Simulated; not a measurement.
# Angle-resolved view of the (111) face of CsCl-type YCu (slab Y6Cu5), part 2 of 4

Wanted: the bands by layer, the work function or ionisation potential, and valence spectra of the (111) face of CsCl-type YCu (slab Y6Cu5).

DFT, LDA, plane-wave PAW, default files, scalar-relativistic.

So far, work function, upper face (eV): step 3 (relaxation) 2.76.

## (4) Bands by layer

This is the main run. States are solved along the surface zone's path and weighed by where they lie along the normal, since photoemission sees the top layers.

Input file input.yaml:

```yaml
crystal:
  lattice:
    - [4.8905136848, 0.0, 0.0]
    - [2.4452568424, 4.2353090886, 0.0]
    - [0.0, 0.0, 25.9827192565]
  atoms:
    - { symbol: "Y", position: [1.0, 0.0, 0.6825896934] }
    - { symbol: Cu, position: [0.3333333333, 0.3333333333, 0.6459232457] }
    - { symbol: "Y", position: [0.6666666667, 0.6666666667, 0.6099737104] }
    - { symbol: Cu, position: [1.0, 0.0, 0.57684122] }
    - { symbol: "Y", position: [0.3333333333, 0.3333333333, 0.53842061] }
    - { symbol: Cu, position: [0.6666666667, 0.6666666667, 0.5] }
    - { symbol: "Y", position: [1.0, 0.0, 0.46157939] }
    - { symbol: Cu, position: [0.3333333333, 0.3333333333, 0.4228757809] }
    - { symbol: "Y", position: [0.6666666667, 0.6666666667, 0.3899212809] }
    - { symbol: Cu, position: [1.0, 0.0, 0.3540342003] }
    - { symbol: "Y", position: [0.3333333333, 0.3333333333, 0.317179666] }
kpoints:
  mp_grid: { grid: [12, 12, 1] }
scf:
  occupations: { method: fermi_dirac, width: 0.05 }
  n_extra_bands: 15
hamiltonian:
  xc: lda
  pseudopotentials: { kind: paw }
output:
  forces: true
  write_potential: true
  volumetric_format: []
  dos:
    projected: true
    de: 0.05
    e_range: [-30, 12]
    method: { smearing: { sigma: 0.15, scheme: gaussian } }
  eigenstates:
    kpoints:
      - [-0.33333333, 0.33333333, 0.0]
      - [-0.375, 0.3125, 0.0]
      - [-0.41666667, 0.29166667, 0.0]
      - [-0.45833333, 0.27083333, 0.0]
      - [0.5, 0.25, 0.0]
      - [0.45833333, 0.22916667, 0.0]
      # [... 30 more points ...]
      - [-0.375, 0.25, 0.0]
      - [-0.35416667, 0.29166667, 0.0]
    e_range: [-8.0, 4.0]
    unfold:
      supercell_matrix: [[1, 0, 0], [0, 1, 0], [0, 0, 1]]
      layers:
        axis: 3
        edges: [0.163231, 0.406398, 0.410702, 0.589067, 0.593407, 0.836538]
```

Launch:

```console
$ dft run input.yaml --threads 4 --pin off --max-ram 14336MiB --backend cpu --events-out ev --progress --plain --runs-dir out
```

Numbers of over 12 decimals in the logs are rounded to 6 here.

Output:

```text
[...]
Crystal: 11 atoms, lattice volume = 538.176 Å³
Basis set: ecut = 420 eV, 10545 PW (Γ)
Bands: 96, of which v1, the nominal top of the filled ones, is band 81 counted from 1 (80 counted from 0)
Symmetry: 6 space group operations
[...]
k-points: 19 of 144 (time reversal used)
[...]
SCF iter   1: F=—  HF=-55251.049189 eV  |F-HF|=—  |Δ(HF+E_count)|=         —  Δρ=7.45e-3  dr2=5.30e-1  ethr=1.77e-3  ⟨swp⟩=7.5  Hψ=7045  notcnv=0  defer=3
[...]
SCF iter  11: F=-55250.991202 eV  HF=-55250.991202 eV  |F-HF|=6.72e-8  |Δ(HF+E_count)|=   3.08e-8  Δρ=4.30e-6  dr2=6.90e-8  ethr=6.21e-11  ⟨swp⟩=16.8  Hψ=12902  notcnv=0
SCF 1 converged in 11 iterations: F = -55250.991202 eV  dr2 = 6.90e-8
[...]
SCF converged after 11 iterations
Free energy (F): -55250.991202 eV
[...]
Internal energy: -55250.926754 eV  (E = F + TS)
E sigma→0 (E₀):  -55250.958978 eV
Entropy (-TS):   -0.064447 eV (-5.859 meV/atom)
Fermi energy:    3.778750 eV
[...]
--- Forces (eV/Å), atoms counted from 1 ---
  atom   1  Y      0.00000000    -0.00000000    -0.00111949
  atom   2  Cu     0.00000000    -0.00000000     0.04875661
  atom   3  Y     -0.00000000    -0.00000000    -0.05006806
  atom   4  Cu    -0.00000000     0.00000000    -0.01779398
  atom   5  Y      0.00000000    -0.00000000    -0.18963680
  atom   6  Cu    -0.00000000     0.00000000    -0.00228321
  atom   7  Y      0.00000000     0.00000000     0.17682818
  atom   8  Cu     0.00000000    -0.00000000     0.02405406
  atom   9  Y      0.00000000     0.00000000     0.05215591
  atom  10  Cu    -0.00000000    -0.00000000    -0.04845274
  atom  11  Y     -0.00000000     0.00000000     0.00748305
  max |Σ_I F_I| component: 7.65e-5 eV/Å
--- Band table (eV; the first three rows and the last of 19) ---
  k-point 0: bands = [... 77 lower, 2.8459, 2.8459, 3.8509, 3.8509, 3.9683, 4.0471, 4.1733, 4.1733, ... 11 higher]
  k-point 1: bands = [... 77 lower, 2.7802, 2.9044, 3.6457, 3.8859, 4.0630, 4.0757, 4.1684, 4.1710, ... 11 higher]
  k-point 2: bands = [... 77 lower, 2.7150, 3.0739, 3.3201, 3.8341, 3.9793, 4.0545, 4.1688, 4.1898, ... 11 higher]
  k-point 18: bands = [... 77 lower, 2.7470, 3.3380, 3.3395, 4.0192, 4.1084, 4.2079, 4.2085, 4.6491, ... 11 higher]
```

Wall time 1.8 min (4 threads of Arm Neoverse V2, shared host); peak memory 2.3 GiB; 7.3 min of CPU time.

This step gave:

| Item | Value |
| --- | --- |
| free energy | -55250.9912 eV |
| energy at zero smearing | -55250.9590 eV |
| smearing term TS | 0.06445 eV |
| Fermi energy | 3.779 eV |
| share of occupied states in no projected shell | 0.0105 of the occupied states in the window |
| DOS at the Fermi level | 8.250 states/eV/cell |
| work function, upper face | 2.752 eV |
| work function, lower face | 2.752 eV |

A(k,E), total over k along the path and E. Zero: Fermi level.

Ten even steps from '_' (0.0 eV⁻¹) to '@' (33.8 eV⁻¹), each cell a mean:
```
......::..::::....______________......::..::::::::::::......
::::::::....____________________________....::::::::::::::::
::::::::..::::....______________......................::::::
::::......::::::----==========----::::::::::::::::::::::::::
____........______................____....::::::::::..______
..______..........______________........::....__....____....
__..............................__....______________..______
..________..............____........____________________....
__....________________......________________________________
__________________________________________..____......______
::::::::::............................::::::::::::::::::::--
##%%%%%%%%%%%%%%%%%%@@@@@@@@@@%%%%%%%%%%%%%%%%%%%%%%%%%%####
++++++++++++******++++======++++++****++++++==============++
::::::............________________..........::::::::::::::::
____________________________________________........________
____________________________________________________________
____________________________________________________________
____________________________________________________________
____________________________________________________________
____________________________________________________________
____________________________________________________________
____________________________________________________________
```
Columns: k along the path (Å⁻¹) from 0 to 2.03; rows upwards: E (eV) from -7.7 to 1.92.

A(k,E), top over k along the path and E. Zero: Fermi level.

Values in eV⁻¹, 12 rows by 16 columns, each cell a mean:
```
1.6 2.1 2.0 1.5 0.9 0.3 0.2 0.2 0.6 1.2 1.6 2.4 2.8 2.6 2.1 1.7
2.6 2.5 2.5 2.5 2.4 2.2 2.1 2.1 2.3 2.3 2.3 1.7 1.2 1.5 2.1 2.5
1.4 1.3 1.2 1.2 1.4 1.6 1.8 1.7 1.5 1.4 1.7 2.3 2.8 2.4 1.8 1.4
0.8 1.0 1.3 1.3 1.2 0.9 0.9 0.9 1.0 1.3 1.1 0.6 0.4 0.7 0.9 0.8
0.9 0.7 0.6 0.7 0.8 1.1 1.2 1.2 1.0 0.7 0.5 0.2 0.2 0.2 0.4 0.9
1.3 1.1 1.1 1.0 1.0 0.9 0.8 0.8 1.0 1.0 1.2 1.4 1.4 1.5 1.4 1.3
5.5 5.7 5.8 6.0 5.9 5.9 6.0 6.0 5.9 5.9 5.7 5.7 5.5 5.5 5.5 5.4
1.4 1.3 1.1 0.8 0.8 0.8 0.8 0.8 0.8 0.7 0.8 1.3 1.6 1.7 1.5 1.4
0.1 0.2 0.4 0.5 0.4 0.1 0.1 0.1 0.2 0.4 0.5 0.3 0.1 0.1 0.1 0.1
0.0 0.0 0.0 0.2 0.3 0.4 0.4 0.4 0.3 0.2 0.1 0.0 0.0 0.0 0.0 0.0
0.0 0.0 0.0 0.0 0.0 0.2 0.2 0.2 0.1 0.0 0.0 0.0 0.0 0.0 0.0 0.0
0.0 0.0 0.0 0.0 0.0 0.0 0.0 0.0 0.0 0.0 0.0 0.0 0.0 0.0 0.0 0.0
```
Columns: k along the path (Å⁻¹) from 0 to 2.03; rows upwards: E (eV) from -7.7 to 1.92.

A(k,E), middle over k along the path and E. Zero: Fermi level.

Ten even steps from '0' (0.0 eV⁻¹) to '9' (17.1 eV⁻¹), each cell a mean:
```
001111110000000001111111111100
221110000000000000000001111222
221111000000000000000000001122
000111122222222222222222221100
000000000011111100000111110000
000001110000000001111100000000
001111110000000001100000001000
100000001110001110000000000011
000000000000110000000000000000
000000100000000000001111111000
332221111111111111121221122233
778888888899999888888888888877
555556666655555666666554445445
222111110000000001111122222222
000000000000000000000011111000
000000000000000000000000000000
000000000000000000000000000000
000000000000000000000000000000
000000000000000000000000000000
000000000000000000000000000000
000000000000000000000000000000
000000000000000000000000000000
```
Columns: k along the path (Å⁻¹) from 0 to 2.03; rows upwards: E (eV) from -7.7 to 1.92.

Peaks of A(k,E) at the labelled points: for each region the eleven nearest the zero at most, each over 6 % of that point's highest, and the highest may be left out; weight and spread sum the levels within three half widths or 0.3 eV, so near peaks share levels. Peaks of the spectral function, the first 40 of 90 rows:

| point | weight on | E (eV) | A (1/eV) | weight near the peak | rms spread of levels (eV) |
| --- | --- | --- | --- | --- | --- |
| K | total | -1.78 | 6.835 | 1 | 0 |
| K | total | -1.42 | 13.12 | 2 | 0.001 |
| K | total | -1.04 | 6.699 | 1 | 0 |
| K | total | -0.44 | 13.05 | 2 | 0.001 |
| K | total | 0.26 | 9.065 | 4 | 0.079 |
| K | total | 0.34 | 10.82 | 4 | 0.079 |
| K | total | 0.42 | 14.71 | 4 | 0.079 |
| K | total | 0.88 | 19.47 | 5 | 0.115 |
| K | total | 1.12 | 14.89 | 6 | 0.144 |
| K | total | 1.22 | 9.531 | 5 | 0.14 |
| K | total | 1.42 | 13.86 | 3 | 0.09 |
| K | top | -1.78 | 1.86 | 0.275 | 0 |
| K | top | -1.42 | 3.153 | 0.478 | 0.001 |
| K | top | -1.04 | 2.002 | 0.302 | 0 |
| K | top | -0.44 | 3.897 | 0.596 | 0.001 |
| K | top | 0.26 | 3.876 | 1.702 | 0.078 |
| K | top | 0.34 | 4.757 | 1.702 | 0.078 |
| K | top | 0.42 | 5.982 | 1.702 | 0.078 |
| K | top | 0.88 | 5.159 | 1.398 | 0.118 |
| K | top | 1.12 | 4.296 | 1.496 | 0.13 |
| K | top | 1.42 | 3.582 | 0.618 | 0.069 |
| K | top | 1.84 | 2.809 | 1.533 | 0.093 |
| K | middle | -1.78 | 2.963 | 0.428 | 0 |
| K | middle | -1.42 | 6.584 | 1.009 | 0.001 |
| K | middle | -1.04 | 2.54 | 0.373 | 0 |
| K | middle | -0.44 | 4.994 | 0.767 | 0.001 |
| K | middle | 0.42 | 2.612 | 0.554 | 0.08 |
| K | middle | 0.88 | 8.874 | 2.106 | 0.111 |
| K | middle | 1.12 | 5.885 | 2.904 | 0.155 |
| K | middle | 1.24 | 6.249 | 2.417 | 0.129 |
| K | middle | 1.42 | 6.301 | 1.698 | 0.095 |
| K | middle | 1.84 | 1.9 | 0.861 | 0.099 |
| Γ | total | -2.06 | 6.969 | 1 | 0 |
| Γ | total | -1.6 | 16.73 | 3 | 0.022 |
| Γ | total | -0.94 | 12.8 | 2 | 0 |
| Γ | total | 0.08 | 14.74 | 4 | 0.083 |
| Γ | total | 0.2 | 11.66 | 8 | 0.147 |
| Γ | total | 0.26 | 12.05 | 8 | 0.147 |
| Γ | total | 0.42 | 23.64 | 8 | 0.124 |
| Γ | total | 0.56 | 15.44 | 7 | 0.099 |

The DOS has structure finer than the step of the table below, so its rows give means over 1 eV, whole bins alone (the curve runs from -25.5 to 1.68 eV). Peaks (eV: height): total -23.5: 38.4, -22.4: 42.6, -3.2: 78.6, 0.5: 21.0; Cu 3d -3.2: 74.0; Y 4d -3.5: 3.62, 0.5: 17.6; Y 5s -4.1: 1.22, -3.5: 0.884, -1.2: 1.81, -0.6: 1.36; Cu 4s -4.1: 2.62, -2.5: 1.87, -1.1: 0.485.

* holds the states left over by the projection beside any projected weight of its own, shared among the starred shells. The DOS by E, zero at the Fermi level; means over each step; 7 of 8 lines; values in states/eV/cell:

| E (eV) | total | Cu 3d | Y 4d | Y 5s | Cu 4s | Y 5p* | Cu 4p* |
| --- | --- | --- | --- | --- | --- | --- | --- |
| -25 | 0 | 0 | 0 | 0 | 0 | 0 | 0 |
| -24 | 5.45 | 0.00676 | 0.0208 | 0.0103 | 0.0255 | 0 | 8.3e-5 |
| -23 | 19.6 | 0.0354 | 0.133 | 0.0632 | 0.126 | 0 | 4.6e-4 |
| -22 | 10.9 | 0.0183 | 0.0591 | 0.0272 | 0.0179 | 0 | 1.8e-4 |
| -21 | 0 | 0 | 0 | 0 | 0 | 0 | 0 |
| -20 | 0 | 0 | 0 | 0 | 0 | 0 | 0 |
| -19 | 0 | 0 | 0 | 0 | 0 | 0 | 0 |
| -18 | 0 | 0 | 0 | 0 | 0 | 0 | 0 |
| -17 | 0 | 0 | 0 | 0 | 0 | 0 | 0 |
| -16 | 0 | 0 | 0 | 0 | 0 | 0 | 0 |
| -15 | 0 | 0 | 0 | 0 | 0 | 0 | 0 |
| -14 | 0 | 0 | 0 | 0 | 0 | 0 | 0 |
| -13 | 0 | 0 | 0 | 0 | 0 | 0 | 0 |
| -12 | 0 | 0 | 0 | 0 | 0 | 0 | 0 |
| -11 | 0 | 0 | 0 | 0 | 0 | 0 | 0 |
| -10 | 0 | 0 | 0 | 0 | 0 | 0 | 0 |
| -9 | 0 | 0 | 0 | 0 | 0 | 0 | 0 |
| -8 | 0 | 0 | 0 | 0 | 0 | 0 | 0 |
| -7 | 0.00526 | 0 | 2.4e-5 | 0.00304 | 0.00214 | 4.8e-5 | 4.9e-6 |
| -6 | 0.660 | 0.00247 | 0.0111 | 0.360 | 0.273 | 0.0124 | 9.6e-4 |
| -5 | 1.84 | 0.0801 | 0.150 | 0.784 | 0.762 | 0.0555 | 0.00431 |
| -4 | 14.0 | 8.87 | 2.33 | 0.873 | 1.75 | 0.150 | 0.0215 |
| -3 | 41.1 | 37.2 | 2.19 | 0.655 | 0.935 | 0.165 | 0.0477 |
| -2 | 4.16 | 1.38 | 1.51 | 0.603 | 0.555 | 0.0697 | 0.0396 |
| -1 | 7.04 | 0.575 | 4.27 | 1.40 | 0.265 | 0.306 | 0.227 |
| 0 | 11.7 | 0.712 | 8.67 | 0.768 | 0.288 | 0.687 | 0.536 |
| 1 | 11.1 | 0.384 | 8.71 | 0.538 | 0.235 | 0.700 | 0.553 |

Sums over each group's atoms; a table of it gives point samples, which can step over narrow peaks. DOS of the group against E, zero at the Fermi level; 7 of 18 lines; values in states/eV:

| E (eV) | other layers: Cu 3d | layer 2: Cu 3d | middle: Cu 3d | other layers: Y 4d | middle: Y 4d | layer 1: Y 4d | layer 3: Y 4d |
| --- | --- | --- | --- | --- | --- | --- | --- |
| -24 | 1.5e-4 | 2.7e-5 | 0 | 2.2e-4 | 6.0e-5 | 1.0e-5 | 1.9e-4 |
| -23 | 0.00635 | 0.00152 | 0.00313 | 0.0134 | 0.0141 | 0.00368 | 0.00975 |
| -22 | 0.00132 | 3.8e-4 | 4.9e-4 | 0.00167 | 0.00126 | 7.8e-4 | 9.2e-4 |
| -21 | 0 | 0 | 0 | 0 | 0 | 0 | 0 |
| -20 | 0 | 0 | 0 | 0 | 0 | 0 | 0 |
| -19 | 0 | 0 | 0 | 0 | 0 | 0 | 0 |
| -18 | 0 | 0 | 0 | 0 | 0 | 0 | 0 |
| -17 | 0 | 0 | 0 | 0 | 0 | 0 | 0 |
| -16 | 0 | 0 | 0 | 0 | 0 | 0 | 0 |
| -15 | 0 | 0 | 0 | 0 | 0 | 0 | 0 |
| -14 | 0 | 0 | 0 | 0 | 0 | 0 | 0 |
| -13 | 0 | 0 | 0 | 0 | 0 | 0 | 0 |
| -12 | 0 | 0 | 0 | 0 | 0 | 0 | 0 |
| -11 | 0 | 0 | 0 | 0 | 0 | 0 | 0 |
| -10 | 0 | 0 | 0 | 0 | 0 | 0 | 0 |
| -9 | 0 | 0 | 0 | 0 | 0 | 0 | 0 |
| -8 | 0 | 0 | 0 | 0 | 0 | 0 | 0 |
| -7 | 0 | 0 | 0 | 0 | 0 | 0 | 0 |
| -6 | 7.0e-4 | 3.9e-4 | 1.7e-4 | 0.00329 | 0.00114 | 0.00193 | 0.00135 |
| -5 | 0.0311 | 0.0123 | 0.0133 | 0.0407 | 0.0483 | 0.0172 | 0.0234 |
| -4 | 3.00 | 0.512 | 0.653 | 0.723 | 1.14 | 0.230 | 0.495 |
| -3 | 26.0 | 9.58 | 8.57 | 0.497 | 0.699 | 0.242 | 0.252 |
| -2 | 0.359 | 0.0721 | 0.0898 | 0.342 | 0.353 | 0.153 | 0.188 |
| -1 | 0.358 | 0.0904 | 0.166 | 1.48 | 1.41 | 0.648 | 0.834 |
| 0 | 0.341 | 0.111 | 0.0893 | 2.43 | 1.61 | 1.55 | 0.868 |
| 1 | 0.186 | 0.0551 | 0.0499 | 3.04 | 1.69 | 2.00 | 1.03 |

Simulated valence spectra by photon energy, shown to 13 eV, since a deeper line would dwarf them at some energies; the 100 % can be that line's tail at the edge; this run's widths, added to any smearing of the DOS itself: Gaussian 0.15 eV, Lorentzian 0.1 eV. The intensity by binding energy, zero at the Fermi level; values in % of the maximum within 13 eV:

| binding energy (eV) | 21.2 eV | 60 eV | 150 eV | 1486.7 eV | 9251.7 eV |
| --- | --- | --- | --- | --- | --- |
| -1.0 | 0.723 | 0.0900 | 0.0875 | 0.148 | 0.642 |
| -0.5 | 1.77 | 0.141 | 0.134 | 0.275 | 1.28 |
| 0.0 | 33.6 | 1.08 | 0.936 | 3.45 | 17.1 |
| 0.5 | 61.5 | 2.04 | 1.80 | 6.69 | 40.8 |
| 1.0 | 51.3 | 2.01 | 1.81 | 6.12 | 43.1 |
| 1.5 | 31.1 | 1.60 | 1.46 | 4.18 | 31.6 |
| 2.0 | 15.3 | 2.12 | 2.08 | 3.57 | 23.3 |
| 2.5 | 29.5 | 10.1 | 10.2 | 13.3 | 60.0 |
| 3.0 | 63.8 | 66.3 | 66.4 | 67.0 | 80.8 |
| 3.5 | 79.3 | 61.1 | 61.7 | 64.1 | 81.2 |
| 4.0 | 34.5 | 8.97 | 9.05 | 13.2 | 81.7 |
| 4.5 | 8.16 | 1.84 | 1.78 | 3.57 | 45.9 |
| 5.0 | 2.73 | 0.720 | 0.660 | 1.86 | 36.0 |
| 5.5 | 1.26 | 0.405 | 0.360 | 1.21 | 26.7 |
| 6.0 | 0.557 | 0.237 | 0.214 | 0.687 | 15.3 |
| 6.5 | 0.282 | 0.137 | 0.132 | 0.256 | 3.73 |
| 7.0 | 0.190 | 0.0944 | 0.0936 | 0.129 | 0.782 |
| 7.5 | 0.147 | 0.0730 | 0.0723 | 0.100 | 0.533 |
| 8.0 | 0.118 | 0.0585 | 0.0578 | 0.0827 | 0.429 |
| 8.5 | 0.0971 | 0.0480 | 0.0473 | 0.0708 | 0.374 |
| 9.0 | 0.0815 | 0.0402 | 0.0395 | 0.0625 | 0.343 |
| 9.5 | 0.0695 | 0.0343 | 0.0335 | 0.0566 | 0.325 |
| 10.0 | 0.0601 | 0.0297 | 0.0288 | 0.0524 | 0.318 |
| 10.5 | 0.0525 | 0.0261 | 0.0251 | 0.0495 | 0.317 |
| 11.0 | 0.0463 | 0.0232 | 0.0221 | 0.0477 | 0.323 |
| 11.5 | - | 0.0208 | 0.0197 | 0.0468 | 0.334 |
| 12.0 | - | 0.0189 | 0.0176 | 0.0467 | 0.350 |
| 12.5 | - | 0.0174 | 0.0160 | 0.0474 | 0.371 |

Maxima picked by a test of local sharpness, so broad peaks and shoulders can be missing; peaks within 0.45 eV of a curve's cut are left out. Valence peaks, by row:

| photon energy (eV) | binding energy (eV) | height (% of the maximum within 13 eV) | main shell | its share (%) |
| --- | --- | --- | --- | --- |
| 21.2 | 3.25 | 100 | Cu 3d | 64.32 |
| 21.2 | 2.45 | 29.83 | Y 4d | 79.25 |
| 21.2 | 0.3 | 63.1 | Y 4d | 98.01 |
| 60 | 23.5 | 18.2 | Y 4p | 99.46 |
| 60 | 22.5 | 12.77 | Y 4p | 98.69 |
| 60 | 3.2 | 100 | Cu 3d | 99.44 |
| 150 | 23.5 | 6.306 | Y 4p | 98.64 |
| 150 | 22.5 | 5.845 | Y 4p | 97.36 |
| 150 | 3.2 | 100 | Cu 3d | 99.58 |
| 1487 | 23.5 | 158.6 | Y 4p | 99.81 |
| 1487 | 22.5 | 193.8 | Y 4p | 99.73 |
| 1487 | 3.2 | 100 | Cu 3d | 96.55 |
| 1487 | 0.4 | 6.725 | Y 4d | 68.03 |
| 9252 | 23.5 | 1630 | Y 4p | 99.74 |
| 9252 | 22.5 | 2054 | Y 4p | 99.7 |
| 9252 | 5 | 36.16 | Cu 4s | 50.83 |
| 9252 | 4.1 | 84.06 | Cu 4s | 64.37 |
| 9252 | 3.2 | 100 | Cu 3d | 68.68 |
| 9252 | 2.6 | 62.26 | Cu 4s | 58.34 |
| 9252 | 1.15 | 50.03 | Y 5s | 67.67 |
| 9252 | 0.55 | 40.99 | Y 5s | 63.74 |

The planar mean, electrostatic potential oscillates, so the rows of the table below give means over windows of 1 Å about each position, cut where the curve ends. Its maxima inside the range that stand out by 2 % of the span (Å: eV): 9.2: -7.51, 10.1: -7.22, 12.0: -6.66, 13.0: -6.80, 14.0: -6.68, 15.9: -7.20, 16.7: -7.53. Its minima: 8.8: -8.10, 9.5: -7.90, 10.7: -8.56, 12.6: -7.28, 13.4: -7.28, 15.3: -8.55, 16.5: -7.90, 17.2: -8.14.

From the Fermi level. Table of planar mean, electrostatic potential by z; means over each step:

| z (Å) | planar mean, electrostatic potential (eV) |
| --- | --- |
| 0 | 2.75 |
| 1 | 2.75 |
| 2 | 2.75 |
| 3 | 2.75 |
| 4 | 2.75 |
| 5 | 2.72 |
| 6 | 2.49 |
| 7 | 0.978 |
| 8 | -5.16 |
| 9 | -7.78 |
| 10 | -7.67 |
| 11 | -7.94 |
| 12 | -6.95 |
| 13 | -7.07 |
| 14 | -6.98 |
| 15 | -7.97 |
| 16 | -7.64 |
| 17 | -7.80 |
| 18 | -5.02 |
| 19 | 1.06 |
| 20 | 2.50 |
| 21 | 2.72 |
| 22 | 2.75 |
| 23 | 2.75 |
| 24 | 2.75 |
| 25 | 2.75 |

(Continued in part 3 of 4.)

[Logs are printed without paths, hosts, clocks, repeated set-up lines and the standing remarks that a program may print on its own settings, such as how far it seeks lower states.]

[Hosts, paths, dates, database ids (printed as entryN), source tags and the programs' standing remarks are cut or masked in the printed files.]

[Maps of the electrostatic potential energy from the program leave out the sawtooth potential of an applied field or a dipole correction, so their vacuum need not be flat; work functions include it.]
